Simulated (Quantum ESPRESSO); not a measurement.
# Bands by layer and vacuum level of monolayer SnO, part 5 of 10

Wanted: the bands by layer, the work function or ionisation potential, and valence spectra of monolayer SnO.

Quantum ESPRESSO 7.5; DFT, PBE, plane waves, ultrasoft GBRV pseudopotentials, scalar-relativistic (the session's first sound run).

So far, gap on the k-mesh (eV): step 2 (the crystal that the slab is cut from: self-consistent run) 0.0720.

## Step 6: Self-consistent run

The self-consistent run comes first.

Contents of scf.in:

```
&control
  calculation = 'scf'
  prefix = 'pes'
  outdir = './tmp'
  pseudo_dir = './pp'
  tprnfor = .true.
/
&system
  ibrav = 0
  nat = 4
  ntyp = 2
  ecutwfc = 40.0
  ecutrho = 200.0
  occupations = 'smearing'
  nbnd = 28
  smearing = 'fd'
  degauss = 0.00147
/
&electrons
  conv_thr = 4e-09
  mixing_beta = 0.3
  electron_maxstep = 120
  mixing_mode = 'local-TF'
/
ATOMIC_SPECIES
Sn 118.7100 sn_pbe_v1.4.uspp.F.UPF
O 15.9990 o_pbe_v1.2.uspp.F.UPF
CELL_PARAMETERS angstrom
 3.815896070 0.000000000 0.000000000
 0.000000000 3.815896070 0.000000000
 0.000000000 0.000000000 17.293571040
ATOMIC_POSITIONS crystal
Sn 0.500000000 0.000000000 0.568599570
O 0.500000000 0.500000000 0.500000000
O 0.000000000 0.000000000 0.500000000
Sn 0.000000000 0.500000000 0.431400430
K_POINTS automatic
8 8 1 0 0 0
```

Run with:

```sh
> OMP_NUM_THREADS=1 mpirun -n 8 pw.x -nk 8 -in scf.in > scf.out
```

Output:

```text
[banner, memory and clock lines left out]
Program PWSCF v.7.5 starts

          URL

     Message from routine setup:
     using ibrav=0 with symmetry is DISCOURAGED, use correct ibrav instead

     G-vector sticks info

     bravais-lattice index     =            0
     lattice parameter (alat)  =       7.2110  a.u.
     unit-cell volume          =    1699.3168 (a.u.)^3
     number of atoms/cell      =            4
     number of atomic types    =            2
     number of electrons       =        40.00
     number of Kohn-Sham states=           28
     kinetic-energy cutoff     =      40.0000  Ry
     charge density cutoff     =     200.0000  Ry
     scf convergence threshold =      4.0E-09
     mixing beta               =       0.3000
     number of iterations used =            8  local-TF  mixing
     Exchange-correlation= SLA  PW   PBE  PBE
                           (   1   4   3   4   0   0   0)

     celldm(1)=   7.210998  celldm(2)=   0.000000  celldm(3)=   0.000000
     celldm(4)=   0.000000  celldm(5)=   0.000000  celldm(6)=   0.000000

     crystal axes: (cart. coord. in units of alat)
               a(1) = (   1.000000   0.000000   0.000000 )
               a(2) = (   0.000000   1.000000   0.000000 )
               a(3) = (   0.000000   0.000000   4.531982 )

     reciprocal axes: (cart. coord. in units 2 pi/alat)
               b(1) = (  1.000000  0.000000  0.000000 )
               b(2) = (  0.000000  1.000000  0.000000 )
               b(3) = (  0.000000  0.000000  0.220654 )

     PseudoPot. # 1 for Sn read from file:
     ./pp/sn_pbe_v1.4.uspp.F.UPF
     Pseudo is Ultrasoft + core correction, Zval = 14.0
     Generated by new atomic code, or converted to UPF format
     Using radial grid of  891 points,  6 beta functions with:
                l(1) =   0
                l(2) =   0
                l(3) =   1
                l(4) =   1
                l(5) =   2
                l(6) =   2
     Q(r) pseudized with  8 coefficients,  rinner =    1.350   1.350   1.350
                                                       1.350   1.350

     PseudoPot. # 2 for O  read from file:
     ./pp/o_pbe_v1.2.uspp.F.UPF
     Pseudo is Ultrasoft + core correction, Zval =  6.0
     Generated by new atomic code, or converted to UPF format
     Using radial grid of  737 points,  5 beta functions with:
                l(1) =   0
                l(2) =   0
                l(3) =   1
                l(4) =   1
                l(5) =   2
     Q(r) pseudized with  8 coefficients,  rinner =    0.900   0.900   0.900
                                                       0.900   0.900

     atomic species   valence    mass     pseudopotential
     Sn               14.00   118.71000     Sn( 1.00)
     O                 6.00    15.99900     O ( 1.00)

     16 Sym. Ops., with inversion, found ( 8 have fractional translation)

   Cartesian axes

     site n.     atom                  positions (alat units)
         1        Sn     tau(   1) = (   0.5000000   0.0000000   2.5768828  )
         2        O      tau(   2) = (   0.5000000   0.5000000   2.2659908  )
         3        O      tau(   3) = (   0.0000000   0.0000000   2.2659908  )
         4        Sn     tau(   4) = (   0.0000000   0.5000000   1.9550988  )

     number of k points=    15  Fermi-Dirac smearing, width (Ry)=  0.0015
                       cart. coord. in units 2pi/alat
        k(    1) = (   0.0000000   0.0000000   0.0000000), wk =   0.0312500
        k(    2) = (   0.0000000   0.1250000   0.0000000), wk =   0.1250000
        k(    3) = (   0.0000000   0.2500000   0.0000000), wk =   0.1250000
        k(    4) = (   0.0000000   0.3750000   0.0000000), wk =   0.1250000
        k(    5) = (   0.0000000  -0.5000000   0.0000000), wk =   0.0625000
        k(    6) = (   0.1250000   0.1250000   0.0000000), wk =   0.1250000
        k(    7) = (   0.1250000   0.2500000   0.0000000), wk =   0.2500000
        k(    8) = (   0.1250000   0.3750000   0.0000000), wk =   0.2500000
        k(    9) = (   0.1250000  -0.5000000   0.0000000), wk =   0.1250000
        k(   10) = (   0.2500000   0.2500000   0.0000000), wk =   0.1250000
        k(   11) = (   0.2500000   0.3750000   0.0000000), wk =   0.2500000
        k(   12) = (   0.2500000  -0.5000000   0.0000000), wk =   0.1250000
        k(   13) = (   0.3750000   0.3750000   0.0000000), wk =   0.1250000
        k(   14) = (   0.3750000  -0.5000000   0.0000000), wk =   0.1250000
        k(   15) = (  -0.5000000  -0.5000000   0.0000000), wk =   0.0312500

     Dense  grid:    81127 G-vectors     FFT dimensions: (  36,  36, 150)

     Smooth grid:    58107 G-vectors     FFT dimensions: (  30,  30, 135)

     Initial potential from superposition of free atoms

     starting charge      37.9999, renormalised to      40.0000

     negative rho (up, down):  3.114E-04 0.000E+00
     Starting wfcs are   26 randomized atomic wfcs +    2 random wfcs

     per-process dynamical memory:    66.0 Mb

     Self-consistent Calculation

     iteration #  1     ecut=    40.00 Ry     beta= 0.30
     Davidson diagonalization with overlap
     ethr =  1.00E-02,  avg # of iterations =  9.9

     negative rho (up, down):  1.633E-02 0.000E+00

     total energy              =    -383.52648863 Ry
     estimated scf accuracy    <       1.48201759 Ry

     iteration #  2     ecut=    40.00 Ry     beta= 0.30
     Davidson diagonalization with overlap
     ethr =  3.71E-03,  avg # of iterations =  1.1

     negative rho (up, down):  8.219E-02 0.000E+00

     total energy              =    -383.02081594 Ry
     estimated scf accuracy    <       0.94975166 Ry

     iteration #  3     ecut=    40.00 Ry     beta= 0.30
     Davidson diagonalization with overlap
     ethr =  2.37E-03,  avg # of iterations =  2.1

     negative rho (up, down):  9.515E-02 0.000E+00

     total energy              =    -383.14421630 Ry
     estimated scf accuracy    <       0.13095632 Ry

     iteration #  4     ecut=    40.00 Ry     beta= 0.30
     Davidson diagonalization with overlap
     ethr =  3.27E-04,  avg # of iterations =  4.7

     negative rho (up, down):  9.753E-02 0.000E+00

     total energy              =    -383.15647398 Ry
     estimated scf accuracy    <       0.02902438 Ry

     iteration #  5     ecut=    40.00 Ry     beta= 0.30
     Davidson diagonalization with overlap
     ethr =  7.26E-05,  avg # of iterations =  4.7

     negative rho (up, down):  7.979E-02 0.000E+00

     total energy              =    -383.14994376 Ry
     estimated scf accuracy    <       0.01994600 Ry

     iteration #  6     ecut=    40.00 Ry     beta= 0.30
[...]
Davidson diagonalization with overlap
     ethr =  3.35E-05,  avg # of iterations =  8.2

     negative rho (up, down):  2.469E-02 0.000E+00

     total energy              =    -383.14255327 Ry
     estimated scf accuracy    <       0.02424135 Ry

     iteration #  9     ecut=    40.00 Ry     beta= 0.30
     Davidson diagonalization with overlap
     ethr =  3.35E-05,  avg # of iterations =  4.8

     negative rho (up, down):  8.554E-03 0.000E+00

     total energy              =    -383.14503283 Ry
     estimated scf accuracy    <       0.00673140 Ry

     iteration # 10     ecut=    40.00 Ry     beta= 0.30
     Davidson diagonalization with overlap
     ethr =  1.68E-05,  avg # of iterations =  4.0

     negative rho (up, down):  5.512E-03 0.000E+00

     total energy              =    -383.14555626 Ry
     estimated scf accuracy    <       0.00250450 Ry

     iteration # 11     ecut=    40.00 Ry     beta= 0.30
     Davidson diagonalization with overlap
     ethr =  6.26E-06,  avg # of iterations =  5.6

     negative rho (up, down):  1.305E-03 0.000E+00

     total energy              =    -383.14519695 Ry
     estimated scf accuracy    <       0.00126286 Ry

     iteration # 12     ecut=    40.00 Ry     beta= 0.30
     Davidson diagonalization with overlap
     ethr =  3.16E-06,  avg # of iterations =  6.9

     negative rho (up, down):  3.539E-04 0.000E+00

     total energy              =    -383.14532463 Ry
     estimated scf accuracy    <       0.00006488 Ry

     iteration # 13     ecut=    40.00 Ry     beta= 0.30
     Davidson diagonalization with overlap
     ethr =  1.62E-07,  avg # of iterations =  6.6

     negative rho (up, down):  2.958E-04 0.000E+00

     total energy              =    -383.14535761 Ry
     estimated scf accuracy    <       0.00001093 Ry

     iteration # 14     ecut=    40.00 Ry     beta= 0.30
     Davidson diagonalization with overlap
     ethr =  2.73E-08,  avg # of iterations =  2.3

     negative rho (up, down):  2.330E-04 0.000E+00

     total energy              =    -383.14536061 Ry
     estimated scf accuracy    <       0.00000517 Ry

     iteration # 15     ecut=    40.00 Ry     beta= 0.30
     Davidson diagonalization with overlap
     ethr =  1.29E-08,  avg # of iterations =  2.1

     negative rho (up, down):  2.249E-04 0.000E+00

     total energy              =    -383.14536083 Ry
     estimated scf accuracy    <       0.00000017 Ry

     iteration # 16     ecut=    40.00 Ry     beta= 0.30
     Davidson diagonalization with overlap
     ethr =  4.21E-10,  avg # of iterations =  5.0

     negative rho (up, down):  2.139E-04 0.000E+00

     total energy              =    -383.14536077 Ry
     estimated scf accuracy    <       0.00000003 Ry

     iteration # 17     ecut=    40.00 Ry     beta= 0.30
     Davidson diagonalization with overlap
     ethr =  8.60E-11,  avg # of iterations =  2.0

     negative rho (up, down):  2.049E-04 0.000E+00

     total energy              =    -383.14536082 Ry
     estimated scf accuracy    <       0.00000004 Ry

     iteration # 18     ecut=    40.00 Ry     beta= 0.30
     Davidson diagonalization with overlap
     ethr =  8.60E-11,  avg # of iterations =  2.0

     negative rho (up, down):  2.075E-04 0.000E+00

     End of self-consistent calculation

          k = 0.0000 0.0000 0.0000 (  7249 PWs)   bands (ev):

   -22.0162 -21.6654 -21.6216 -21.6216 -21.6117 -21.5803 -21.5773 -21.5470
   -21.5406 -21.5406 -20.0624 -17.5459  -8.3546  -6.0827  -6.0827  -5.1513
    -3.5031  -3.0808  -3.0808  -1.4977   1.6832   1.7681   3.6350   3.9293
     4.1901   4.1901   5.0549   6.2446

          k = 0.0000 0.1250 0.0000 (  7269 PWs)   bands (ev):

   -22.0092 -21.6634 -21.6236 -21.6213 -21.6150 -21.5951 -21.5782 -21.5722
   -21.5410 -21.5344 -19.9366 -17.6195  -8.3157  -6.0820  -5.9850  -5.3481
    -3.6851  -3.2182  -3.0504  -1.4763   2.0399   2.0763   3.5090   3.8543
     4.1041   4.3268   5.0957   5.2841

          k = 0.0000 0.2500 0.0000 (  7267 PWs)   bands (ev):

   -21.9895 -21.7237 -21.6284 -21.6236 -21.6226 -21.6193 -21.5723 -21.5585
   -21.5430 -21.5312 -19.6070 -17.8416  -8.1878  -5.9826  -5.9564  -5.7014
    -4.0065  -3.5958  -2.9275  -1.4560   2.5736   2.6300   2.8659   3.8589
     4.3562   4.6416   4.7157   5.8235

          k = 0.0000 0.3750 0.0000 (  7258 PWs)   bands (ev):

   -21.9570 -21.8257 -21.6330 -21.6302 -21.6151 -21.6141 -21.5640 -21.5477
   -21.5414 -21.5277 -19.1572 -18.2029  -7.9184  -6.7438  -5.6598  -5.2610
    -4.5155  -4.1279  -2.5201  -1.5740   1.9380   2.1683   3.7879   4.0700
     5.1549   5.2775   5.4426   6.5481

          k = 0.0000-0.5000 0.0000 (  7262 PWs)   bands (ev):

   -21.9050 -21.9050 -21.6341 -21.6341 -21.6116 -21.6116 -21.5551 -21.5551
   -21.5295 -21.5295 -18.6638 -18.6638  -7.4377  -7.4377  -5.1282  -5.1282
    -4.7131  -4.7131  -1.9697  -1.9697   1.7673   1.7673   4.3794   4.3794
     6.0542   6.0542   6.3332   6.3332

          k = 0.1250 0.1250 0.0000 (  7269 PWs)   bands (ev):

   -22.0029 -21.6552 -21.6488 -21.6244 -21.6219 -21.6076 -21.5759 -21.5676
[...]
4.1994   4.2849   4.9733   5.3733

          k = 0.1250 0.2500 0.0000 (  7259 PWs)   bands (ev):

[...]
4.3872   4.5266   4.8276   5.9977

          k = 0.1250 0.3750 0.0000 (  7265 PWs)   bands (ev):

[...]
4.7913   5.3207   5.5004   5.6507

          k = 0.1250-0.5000 0.0000 (  7260 PWs)   bands (ev):

[...]
5.2426   5.2426   6.2483   6.2483

          k = 0.2500 0.2500 0.0000 (  7252 PWs)   bands (ev):

[...]
4.0895   4.8673   5.0242   5.3811

          k = 0.2500 0.3750 0.0000 (  7267 PWs)   bands (ev):

[...]
4.4328   5.1399   5.8023   6.1540

          k = 0.2500-0.5000 0.0000 (  7242 PWs)   bands (ev):

[...]
5.1210   5.1210   6.6375   6.6375

          k = 0.3750 0.3750 0.0000 (  7274 PWs)   bands (ev):

[...]
-21.5267 -21.5224 -18.6745 -18.2919  -8.7417  -8.3441  -5.7171  -5.0862
    -3.1507  -2.5122  -2.3965  -1.8073   1.5972   2.2394   3.5445   3.8831
     5.0735   5.4950   6.1627   6.4203

          k = 0.3750-0.5000 0.0000 (  7256 PWs)   bands (ev):

   -21.9456 -21.9456 -21.6314 -21.6314 -21.5992 -21.5992 -21.5368 -21.5368
   -21.5218 -21.5218 -18.4490 -18.4490  -8.7195  -8.7195  -5.3630  -5.3630
    -2.6673  -2.6673  -2.0786  -2.0786   1.7562   1.7562   3.7824   3.7824
     5.4777   5.4777   5.9707   5.9707

          k =-0.5000-0.5000 0.0000 (  7284 PWs)   bands (ev):

   -21.9541 -21.9541 -21.6330 -21.6330 -21.5929 -21.5929 -21.5342 -21.5342
   -21.5198 -21.5198 -18.4106 -18.4106  -8.9049  -8.9049  -5.2932  -5.2932
    -2.4330  -2.4330  -2.1136  -2.1136   1.6775   1.6775   3.7844   3.7844
     5.1311   5.1311   6.1025   6.1025

     the Fermi energy is    -0.4259 ev

!    total energy              =    -383.14536080 Ry
     estimated scf accuracy    <          2.3E-09 Ry
     smearing contrib. (-TS)   =       0.00000000 Ry
     internal energy E=F+TS    =    -383.14536080 Ry

     The total energy is F=E-TS. E is the sum of the following terms:
     one-electron contribution =   -1426.63291884 Ry
     hartree contribution      =     727.55461370 Ry
     xc contribution           =    -100.64285402 Ry
     ewald contribution        =     416.57579836 Ry

     convergence has been achieved in  18 iterations

     negative rho (up, down):  2.075E-04 0.000E+00

     Forces acting on atoms (cartesian axes, Ry/au):

     atom    1 type  1   force =     0.00000000    0.00000000    0.00124451
     atom    2 type  2   force =     0.00000000    0.00000000    0.00000000
     atom    3 type  2   force =     0.00000000    0.00000000   -0.00000000
     atom    4 type  1   force =     0.00000000    0.00000000   -0.00124451

     Total force =     0.001760     Total SCF correction =     0.000109

     XML data file, charge density, pseudopotentials, collected wavefunctions

                                        0.00s GPU  (     169 calls)
```

Run time: 19 s. Hardware: 8 MPI ranks of Arm Neoverse V2, shared host; 2.6 min of CPU time.

Numbers from this step:

| Item | Value |
| --- | --- |
| free energy | -5212.9582 eV |
| Fermi energy | -0.4259 eV |
| gap on the k-mesh | 3.051 eV |

## Step 7: Planar potential and vacuum level

pp.x writes the bare plus Hartree potential and average.x takes its planar mean, whose flat part in the vacuum is the vacuum level.

Contents of pp.in:

```
&inputpp
  prefix = 'pes'
  outdir = './tmp'
  filplot = 'v.dat'
  plot_num = 11
/
```

Contents of average.in:

```
1
v.dat
1.0
400
3
3.779
```

Run with:

```sh
> OMP_NUM_THREADS=1 pp.x -in pp.in > pp.out
> OMP_NUM_THREADS=1 average.x < average.in > average.out
```

Output:

```text
[banner, memory and clock lines left out]
Program POST-PROC v.7.5 starts

          URL

     ./tmp/pes.save/

     IMPORTANT: XC functional enforced from input :
     Exchange-correlation= PBE
                           (   1   4   3   4   0   0   0)
     Any further DFT definition will be discarded
     Please, verify this is what you really want

     G-vector sticks info

     negative rho (up, down):  2.075E-04 0.000E+00

     Calling punch_plot, plot_num =  11
     Writing data to file  v.dat
     Message from routine chdens:
     namelist plot not found or invalid, exiting
```

Run time: 1.8 s. Hardware: 1 MPI rank.

This step gave:

- ionisation potential, upper face: 5.416 eV
- upper vacuum level less the lowest empty level (Kohn–Sham affinity): 2.365 eV
- ionisation potential, lower face: 5.416 eV

From the valence-band maximum. Table of planar mean, electrostatic potential by z:

z (Å), planar mean, electrostatic potential (eV) and a bar from the least value:
```
        0       5.42 ##############################
        1       5.42 ##############################
        2       5.42 ##############################
        3       5.42 ##############################
        4       5.41 ##############################
        5       5.34 ##############################
        6       4.39 ############################
        7      -4.86 #######
        8      -4.92 #######
        9      -5.44 ######
       10      -7.96 
       11       3.31 #########################
       12       5.25 ##############################
       13       5.40 ##############################
       14       5.42 ##############################
       15       5.42 ##############################
       16       5.42 ##############################
       17       5.42 ##############################
```

(Part 5 of 10 ends here.)

[Logs are printed without paths, hosts, clocks, repeated set-up lines and the standing remarks that a program may print on its own settings, such as how far it seeks lower states.]

[Hosts, paths, dates, database ids (printed as entryN), source tags and the programs' standing remarks are cut or masked in the printed files.]

[Maps of the electrostatic potential energy from the unnamed code leave out the sawtooth potential of an applied field or a dipole correction, so their vacuum need not be flat; work functions include it.]
